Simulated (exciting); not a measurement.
# TlCl: the Cl L₂,₃ edge from the Bethe–Salpeter equation

Aim: the Cl L₂,₃ absorption edge of TlCl with the electron–hole interaction treated explicitly, and what each term of the kernel does.

Calculated with exciting sodium; X-ray absorption, core-level Bethe-Salpeter equation, exchange and statically screened direct term, Tamm-Dancoff, all-electron LAPW+lo PBE.

The database entry behind the starting cell differs from later determinations by our own check (0.1 to 0.3 % short, probably kX units), so it need not match the best structure at ambient conditions.

## 1. Set-up

The structure is cubic, space group Pm-3m (No. 221). The conventional cell has a = 3.834 Å, b = 3.834 Å, c = 3.834 Å, α = 90.00°, β = 90.00°, γ = 90.00°. Nearest to Tl lie 8 Cl at 3.32 Å. Nearest to Cl lie 8 Tl at 3.32 Å. Farther neighbours and most contacts between anions are not listed.

Coordinates:

```xyz
2
Lattice="3.8340 0.0000 0.0000 0.0000 3.8340 0.0000 0.0000 0.0000 3.8340" Properties=species:S:1:pos:R:3 pbc="T T T"
Tl    0.0000    0.0000    0.0000
Cl    1.9170    1.9170    1.9170
```

Differences between curves are given as r.m.s. difference over r.m.s. height.

## 2. Ground state

The species files are the program's own, with muffin-tin radii set in the input.

input.xml

```
<input>
  <title>TlCl</title>
  <structure speciespath="." autormt="false" epslat="1.0e-5">
    <crystal>
      <basevect>7.2452099605 0.0000000000 0.0000000000</basevect>
      <basevect>0.0000000000 7.2452099605 0.0000000000</basevect>
      <basevect>0.0000000000 0.0000000000 7.2452099605</basevect>
    </crystal>
    <species speciesfile="Tl.xml" rmt="2.300">
      <atom coord="0.0000000000 0.0000000000 0.0000000000"/>
    </species>
    <species speciesfile="Cl.xml" rmt="2.300">
      <atom coord="0.5000000000 0.5000000000 0.5000000000"/>
    </species>
  </structure>
  <groundstate do="fromscratch" xctype="GGA_PBE" ngridk="4 4 4" rgkmax="7" gmaxvr="14" nempty="8" swidth="0.001" maxscl="100" epsengy="1e-5"/>
</input>
```

On the command line:

```bash
OMP_NUM_THREADS=1 mpirun -n 2 exciting
```

Numbers of over 12 decimals in the logs are rounded to 6 here.

The log of the run:

```text
EXCITING SODIUM started
********************************************************************************
* Ground-state run starting from atomic densities                              *
********************************************************************************
+ Starting initialization                                                      +
[... lattice and species ...]
 Spin treatment                             :    spin-unpolarised
 Number of Bravais lattice symmetries       :      48
[...]
+ Self-consistent loop stopped                                                 +
 STATE.OUT is written
********************************************************************************
* Groundstate module stopped                                                   *
********************************************************************************
 Total time spent (seconds)                 :        21.20
- CAUTION! Warnings have been written in file WARNING.OUT !                    -
| EXCITING SODIUM stopped                                                      =
[key lines of the parts left out:]
Total energy                               :    -20750.12100908
Fermi energy                               :         0.11974682
```

It took 22 s on 2 MPI ranks of Arm Neoverse V2, shared host.

The warnings file holds hints only, no warning.

The mesh shows a gap of 2.10 eV. Core levels (Dirac, from the valence top):

```tsv
atom	level	energy (eV)
Cl	1s1/2	-2743.0
Cl	2s1/2	-244.7
Cl	2p1/2	-184.7
Cl	2p3/2	-183.0
```

## 3. A richer basis for the empty states

Each species file gets more local orbitals, built from u and its energy derivative at 0.15 Ha and u at 0.9 Ha.

input.xml is that of step 2.

SPECIES.xml, added lines

```
<lo l="L">  <!-- L = 0, 1, 2, and 3 from Cs on -->
  <wf matchingOrder="0" trialEnergy="0.1500" searchE="false"/>
  <wf matchingOrder="1" trialEnergy="0.1500" searchE="false"/>
  <wf matchingOrder="0" trialEnergy="0.9000" searchE="false"/>
</lo>
```

On the command line:

```bash
OMP_NUM_THREADS=1 mpirun -n 2 exciting
```

The log of the run:

```text
EXCITING SODIUM started
********************************************************************************
* Ground-state run starting from atomic densities                              *
********************************************************************************
+ Starting initialization                                                      +
[... lattice and species ...]
 Spin treatment                             :    spin-unpolarised
 Number of Bravais lattice symmetries       :      48
[...]
+ Self-consistent loop stopped                                                 +
 STATE.OUT is written
********************************************************************************
* Groundstate module stopped                                                   *
********************************************************************************
 Total time spent (seconds)                 :        22.27
- CAUTION! Warnings have been written in file WARNING.OUT !                    -
| EXCITING SODIUM stopped                                                      =
[key lines of the parts left out:]
Total energy                               :    -20750.12140583
Fermi energy                               :         0.12000082
```

The job ended after 24 s (2 MPI ranks).

Against the first ground state the total energy moves by -5 meV an atom and the gap by -0.02 eV.

## 4. Screening, kernels and BSE for Cl atom 2

The absorber has 8 Tl at 3.32 Å (cubic, site symmetry m-3m).

input.xml, as its differences from that of step 3:

```diff
@@ -15,3 +15,19 @@
   </structure>
-  <groundstate do="fromscratch" xctype="GGA_PBE" ngridk="4 4 4" rgkmax="7" gmaxvr="14" nempty="8" swidth="0.001" maxscl="100" epsengy="1e-5"/>
+  <groundstate do="skip" xctype="GGA_PBE" ngridk="4 4 4" rgkmax="7" gmaxvr="14" nempty="8" swidth="0.001" maxscl="100" epsengy="1e-5"/>
+  <xs xstype="BSE" ngridk="3 3 3" ngridq="3 3 3" vkloff="0.097 0.273 0.493" rgkmax="7" nempty="25" gqmax="3" lmaxapwwf="5" lmaxemat="3" broad="0.01654" tevout="true">
+    <energywindow intv="6.359 8.038" points="456"/>
+    <screening screentype="full" nempty="45"/>
+    <BSE xas="true" xasspecies="2" xasatom="1" xasedge="L23" bsetype="singlet" nstlxas="1 21"/>
+    <qpointset>
+      <qpoint>0 0 0</qpoint>
+    </qpointset>
+    <plan>
+      <doonly task="xsgeneigvec"/>
+      <doonly task="writepmatxs"/>
+      <doonly task="scrgeneigvec"/>
+      <doonly task="scrwritepmat"/>
+      <doonly task="screen"/>
+      <doonly task="scrcoulint"/>
+    </plan>
+  </xs>
 </input>
```

input.xml for the exchange start (cutoff and plan only)

```
  gqmax="2.5"
  <plan>
    <doonly task="exccoulint"/>
  </plan>
```

input.xml for the last start (plan only)

```
  <plan>
    <doonly task="bse"/>
  </plan>
```

On the command line:

```bash
OMP_NUM_THREADS=1 mpirun -n 2 exciting
OMP_NUM_THREADS=1 mpirun -n 2 exciting
OMP_NUM_THREADS=2 exciting
```

The log of the run:

```text
| EXCITING SODIUM started for task xsgeneigvec ( 301)                          =
One-shot GS runs for BSE calculations
One-shot GS runs for k+qmt/2 grids
Info(xsgeneigvec): Generating eigenvectors for Q-point      1
Info(xsgeneigvec): Generation of eigenvectors finished
| EXCITING SODIUM started for task writepmatxs ( 320)                          =
Info(writepmatxs): Momentum matrix elements finished
| EXCITING SODIUM started for task scrgeneigvec ( 401)                         =
One-shot GS runs for BSE calculations
One-shot GS runs for k+qmt/2 grids
[...]
Info(setup_bse_block): Setting up RR part of hamiltonian
Info(setup_bse_block): Singlet spin state
Info(bse): Diagonalizing RR Hamiltonian (TDA)
Info(bse): Invoking Lapack routine ZHEEVR
      3402 eigen solutions found in the interval:
         i1=       1 i2=    3402
Info(bse): Writing excition energies and oscillator strengths to text file.
Info(makespectrum_dist): Making spectrum using formula for coupling with time reversed AR basis.
Info(makespectrum_dist): Using formalism for vanishing momentum transfer.
Info(writederived): Writing quantities derived from the macroscopic dielectric function.
Info(bselauncher): Spectrum finished for iqmt=  1
Info(bselauncher): All done for BSE type singlet
```

Run time: 8.9 min. Hardware: 2 MPI ranks.

Wall time by task: xsgeneigvec 5 s, writepmatxs 4.3 s, scrgeneigvec 2.8 s, scrwritepmat 2.1 s, screen 15 s, scrcoulint 54 s, exccoulint 7 min, bse 29 s.

The Cl L₂,₃ spectrum of Cl atom 2 (energy from the Kohn–Sham onset, core level to the lowest empty state found on the meshes used, 185.03 eV; the ground-state mesh sets it, and the shifted mesh has its lowest transition 0.29 eV above it; Im ε scaled to the maximum of the singlet run; cut below the end of the band set):

```tsv
E (eV)	Im ε
-1.5	0.02
-1.0	0.03
-0.5	0.05
0.0	0.07
0.5	0.09
1.0	0.10
1.5	0.10
2.0	0.10
2.5	0.10
3.0	0.12
3.5	0.12
4.0	0.14
4.5	0.14
5.0	0.19
5.5	0.35
6.0	0.40
6.5	0.33
7.0	0.39
7.5	0.56
8.0	0.89
8.5	0.89
9.0	0.65
9.5	0.70
10.0	0.83
10.5	0.79
11.0	0.79
11.5	0.83
12.0	0.90
12.5	0.89
13.0	0.80
13.5	0.73
14.0	0.69
14.5	0.62
15.0	0.56
15.5	0.52
16.0	0.47
16.5	0.44
17.0	0.50
17.5	0.59
18.0	0.59
18.5	0.55
19.0	0.60
19.5	0.61
20.0	0.54
```

Maxima (height): 5.8 eV (0.41), 8.3 eV (1.00), 10.0 eV (0.83), 12.3 eV (0.93), 17.8 eV (0.59) and 19.3 eV (0.62).

The Hamiltonian has 3402 rows. The lowest groups of eigenvalues and the brightest ones, on the scale above (the program counts from the shifted mesh's onset, 0.29 eV higher). Core spinors bring spin-forbidden partners, so dark means forbidden by spin or by symmetry, and the shifted mesh splits states that symmetry would keep together:

```tsv
energy (eV)	states within 10 meV	relative strength
-0.389	4	0.087
0.150	4	0.025
0.175	4	0.11
0.273	6	0.028
0.286	2	0.0031
0.524	2	0.013
5.882	3	0.65
8.114	4	1.00
8.190	5	0.67
8.214	3	0.51
9.817	1	0.53
9.897	4	0.81
12.238	8	0.62
```

## 5. Independent particles

input.xml, as its differences from that of step 4:

```diff
@@ -19,3 +19,3 @@
     <screening screentype="full" nempty="45"/>
-    <BSE xas="true" xasspecies="2" xasatom="1" xasedge="L23" bsetype="singlet" nstlxas="1 21"/>
+    <BSE xas="true" xasspecies="2" xasatom="1" xasedge="L23" bsetype="IP" nstlxas="1 21"/>
     <qpointset>
@@ -24,8 +24,3 @@
     <plan>
-      <doonly task="xsgeneigvec"/>
-      <doonly task="writepmatxs"/>
-      <doonly task="scrgeneigvec"/>
-      <doonly task="scrwritepmat"/>
-      <doonly task="screen"/>
-      <doonly task="scrcoulint"/>
+      <doonly task="bse"/>
     </plan>
```

On the command line:

```bash
OMP_NUM_THREADS=2 exciting
```

The log of the run:

```text
| EXCITING SODIUM started for task bse ( 445)                                  =
Info(bselauncher): Init time:    1.186943
Info(bselauncher): Setting up and diagonalizing BSE Hamiltonian.
Info(bselauncher): Using momentum transfer vectors from list :   1 to  1
Info(bselauncher): Distributing qmt-points over   1 processes.
Info(bselauncher): BSE type: IP
Info(bselauncher): Momentum transfer list index: iqmt=  1
Info(bselauncher): Momentum transfer: vqmtl=   0.000   0.000   0.000
Info(bse): Inspecting occupations...
Info(setranges_modxs): Number of non-reduced k-points:       27
[...]
highest unoccupied state:  34
  Opening gap with a scissor of:      0.000/H      0.000/eV
Info(select_transitions): Number of participating transitions:    3402
Info(bse): Selecting transitions...
Info(bse):bsegap (eV):   185.319679
Info(bse): IP requested, nothing much to do
Info(bse): Writing excition energies and oscillator strengths to text file.
Info(makespectrum_dist): Making spectrum using formula for coupling with time reversed AR basis.
Info(makespectrum_dist): Using formalism for vanishing momentum transfer.
Info(writederived): Writing quantities derived from the macroscopic dielectric function.
Info(bselauncher): Spectrum finished for iqmt=  1
Info(bselauncher): All done for BSE type IP
```

The job ended after 3 s (2 threads).

Maxima (height): 9.6 eV (0.44) and 14.1 eV (0.86); the curve is highest at the end of the window. The spectrum differs from the singlet run by 45 % r.m.s. Moving the earlier curve by +3.4 eV leaves 26 %. The highest maximum lies at 14.1 eV (0.86), against 8.3 eV (1.00).

## 6. Exchange alone

input.xml, as its differences from that of step 5:

```diff
@@ -19,3 +19,3 @@
     <screening screentype="full" nempty="45"/>
-    <BSE xas="true" xasspecies="2" xasatom="1" xasedge="L23" bsetype="IP" nstlxas="1 21"/>
+    <BSE xas="true" xasspecies="2" xasatom="1" xasedge="L23" bsetype="RPA" nstlxas="1 21"/>
     <qpointset>
```

On the command line:

```bash
OMP_NUM_THREADS=2 exciting
```

The log of the run:

```text
| EXCITING SODIUM started for task bse ( 445)                                  =
Info(bselauncher): Init time:    1.188765
Info(bselauncher): Setting up and diagonalizing BSE Hamiltonian.
Info(bselauncher): Using momentum transfer vectors from list :   1 to  1
Info(bselauncher): Distributing qmt-points over   1 processes.
Info(bselauncher): BSE type: RPA
Info(bselauncher): Momentum transfer list index: iqmt=  1
Info(bselauncher): Momentum transfer: vqmtl=   0.000   0.000   0.000
Info(bse): Inspecting occupations...
Info(setranges_modxs): Number of non-reduced k-points:       27
[...]
Info(setup_bse_block): Setting up RR part of hamiltonian
Info(setup_bse_block): Using RPA approximation
Info(bse): Diagonalizing RR Hamiltonian (TDA)
Info(bse): Invoking Lapack routine ZHEEVR
      3402 eigen solutions found in the interval:
         i1=       1 i2=    3402
Info(bse): Writing excition energies and oscillator strengths to text file.
Info(makespectrum_dist): Making spectrum using formula for coupling with time reversed AR basis.
Info(makespectrum_dist): Using formalism for vanishing momentum transfer.
Info(writederived): Writing quantities derived from the macroscopic dielectric function.
Info(bselauncher): Spectrum finished for iqmt=  1
Info(bselauncher): All done for BSE type RPA
```

Elapsed: 30 s, on 2 threads.

Maxima (height): 9.7 eV (0.41) and 14.1 eV (0.84); the curve is highest at the end of the window. Against the independent-particle run the r.m.s. difference is 4 %.

## 7. Broadening

Changed against the first singlet run: half width (eV) from 0.45 to 0.11.

input.xml, as its differences from that of step 6:

```diff
@@ -16,6 +16,6 @@
   <groundstate do="skip" xctype="GGA_PBE" ngridk="4 4 4" rgkmax="7" gmaxvr="14" nempty="8" swidth="0.001" maxscl="100" epsengy="1e-5"/>
-  <xs xstype="BSE" ngridk="3 3 3" ngridq="3 3 3" vkloff="0.097 0.273 0.493" rgkmax="7" nempty="25" gqmax="3" lmaxapwwf="5" lmaxemat="3" broad="0.01654" tevout="true">
-    <energywindow intv="6.359 8.038" points="456"/>
+  <xs xstype="BSE" ngridk="3 3 3" ngridq="3 3 3" vkloff="0.097 0.273 0.493" rgkmax="7" nempty="25" gqmax="3" lmaxapwwf="5" lmaxemat="3" broad="0.00404" tevout="true">
+    <energywindow intv="6.359 8.038" points="1246"/>
     <screening screentype="full" nempty="45"/>
-    <BSE xas="true" xasspecies="2" xasatom="1" xasedge="L23" bsetype="RPA" nstlxas="1 21"/>
+    <BSE xas="true" xasspecies="2" xasatom="1" xasedge="L23" bsetype="singlet" nstlxas="1 21"/>
     <qpointset>
```

On the command line:

```bash
OMP_NUM_THREADS=2 exciting
```

The log of the run:

```text
| EXCITING SODIUM started for task bse ( 445)                                  =
Info(bselauncher): Init time:    1.189728
Info(bselauncher): Setting up and diagonalizing BSE Hamiltonian.
Info(bselauncher): Using momentum transfer vectors from list :   1 to  1
Info(bselauncher): Distributing qmt-points over   1 processes.
Info(bselauncher): BSE type: singlet
Info(bselauncher): Momentum transfer list index: iqmt=  1
Info(bselauncher): Momentum transfer: vqmtl=   0.000   0.000   0.000
Info(bse): Inspecting occupations...
[...]
Info(setup_bse_block): Setting up RR part of hamiltonian
Info(setup_bse_block): Singlet spin state
Info(bse): Diagonalizing RR Hamiltonian (TDA)
Info(bse): Invoking Lapack routine ZHEEVR
      3402 eigen solutions found in the interval:
         i1=       1 i2=    3402
Info(bse): Writing excition energies and oscillator strengths to text file.
Info(makespectrum_dist): Making spectrum using formula for coupling with time reversed AR basis.
Info(makespectrum_dist): Using formalism for vanishing momentum transfer.
Info(writederived): Writing quantities derived from the macroscopic dielectric function.
Info(bselauncher): Spectrum finished for iqmt=  1
Info(bselauncher): All done for BSE type singlet
```

Wall time 30 s (2 threads).

The spectrum differs from the singlet run by 27 % r.m.s. The highest maximum lies at 8.2 eV (2.23), against 8.3 eV (1.00). Only the width of each line changes; the area stays. A table step wider than the lines misses their tops.

```tsv
E (eV)	first run	this run
-1.0	0.03	0.01
0.0	0.07	0.05
1.0	0.10	0.08
2.0	0.10	0.08
3.0	0.12	0.12
4.0	0.14	0.15
5.0	0.19	0.08
6.0	0.40	0.58
7.0	0.39	0.26
8.0	0.89	1.04
9.0	0.65	0.43
10.0	0.83	1.02
11.0	0.79	0.83
12.0	0.90	0.94
13.0	0.80	0.85
14.0	0.69	0.82
15.0	0.56	0.55
16.0	0.47	0.39
17.0	0.50	0.46
18.0	0.59	0.69
19.0	0.60	0.73
20.0	0.54	0.59
```

## 8. Local-field cutoff

Changed against the first singlet run: cutoff of the screened term (bohr⁻¹) from 3 to 4.

input.xml, as its differences from that of step 7:

```diff
@@ -16,4 +16,4 @@
   <groundstate do="skip" xctype="GGA_PBE" ngridk="4 4 4" rgkmax="7" gmaxvr="14" nempty="8" swidth="0.001" maxscl="100" epsengy="1e-5"/>
-  <xs xstype="BSE" ngridk="3 3 3" ngridq="3 3 3" vkloff="0.097 0.273 0.493" rgkmax="7" nempty="25" gqmax="3" lmaxapwwf="5" lmaxemat="3" broad="0.00404" tevout="true">
-    <energywindow intv="6.359 8.038" points="1246"/>
+  <xs xstype="BSE" ngridk="3 3 3" ngridq="3 3 3" vkloff="0.097 0.273 0.493" rgkmax="7" nempty="25" gqmax="4" lmaxapwwf="5" lmaxemat="3" broad="0.01654" tevout="true">
+    <energywindow intv="6.359 8.038" points="456"/>
     <screening screentype="full" nempty="45"/>
@@ -24,3 +24,5 @@
     <plan>
-      <doonly task="bse"/>
+      <doonly task="xsgeneigvec"/>
+      <doonly task="screen"/>
+      <doonly task="scrcoulint"/>
     </plan>
```

input.xml for the exchange start (cutoff and plan only)

```
  gqmax="2.5"
  <plan>
    <doonly task="exccoulint"/>
  </plan>
```

input.xml for the last start (plan only)

```
  <plan>
    <doonly task="bse"/>
  </plan>
```

On the command line:

```bash
OMP_NUM_THREADS=1 mpirun -n 2 exciting
OMP_NUM_THREADS=1 mpirun -n 2 exciting
OMP_NUM_THREADS=2 exciting
```

The log of the run:

```text
| EXCITING SODIUM started for task xsgeneigvec ( 301)                          =
One-shot GS runs for BSE calculations
One-shot GS runs for k+qmt/2 grids
Info(xsgeneigvec): Generating eigenvectors for Q-point      1
Info(xsgeneigvec): Generation of eigenvectors finished
| EXCITING SODIUM started for task screen ( 430)                               =
Info(screenlauncher): Calculating screening for unshifted q-grid.
Info(screenlauncher): Number of q points:       4
Info(screenlauncher): lowest (partially)  unoccupied state:     14
[...]
Info(setup_bse_block): Setting up RR part of hamiltonian
Info(setup_bse_block): Singlet spin state
Info(bse): Diagonalizing RR Hamiltonian (TDA)
Info(bse): Invoking Lapack routine ZHEEVR
      3402 eigen solutions found in the interval:
         i1=       1 i2=    3402
Info(bse): Writing excition energies and oscillator strengths to text file.
Info(makespectrum_dist): Making spectrum using formula for coupling with time reversed AR basis.
Info(makespectrum_dist): Using formalism for vanishing momentum transfer.
Info(writederived): Writing quantities derived from the macroscopic dielectric function.
Info(bselauncher): Spectrum finished for iqmt=  1
Info(bselauncher): All done for BSE type singlet
```

It took 10 min on 2 MPI ranks.

Wall time by task: xsgeneigvec 5.2 s, screen 31 s, scrcoulint 1.9 min, exccoulint 7 min, bse 29 s.

(Part 1 of 2 ends here.)

[Banner, clock and machine lines of the logs are left out without a mark of their own.]

[Logs are printed without paths, hosts, clocks, repeated set-up lines and the standing remarks that a program may print on its own settings, such as how far it seeks lower states.]

[Hosts, paths, dates, database ids (printed as entryN), source tags and the programs' standing remarks are cut or masked in the printed files.]
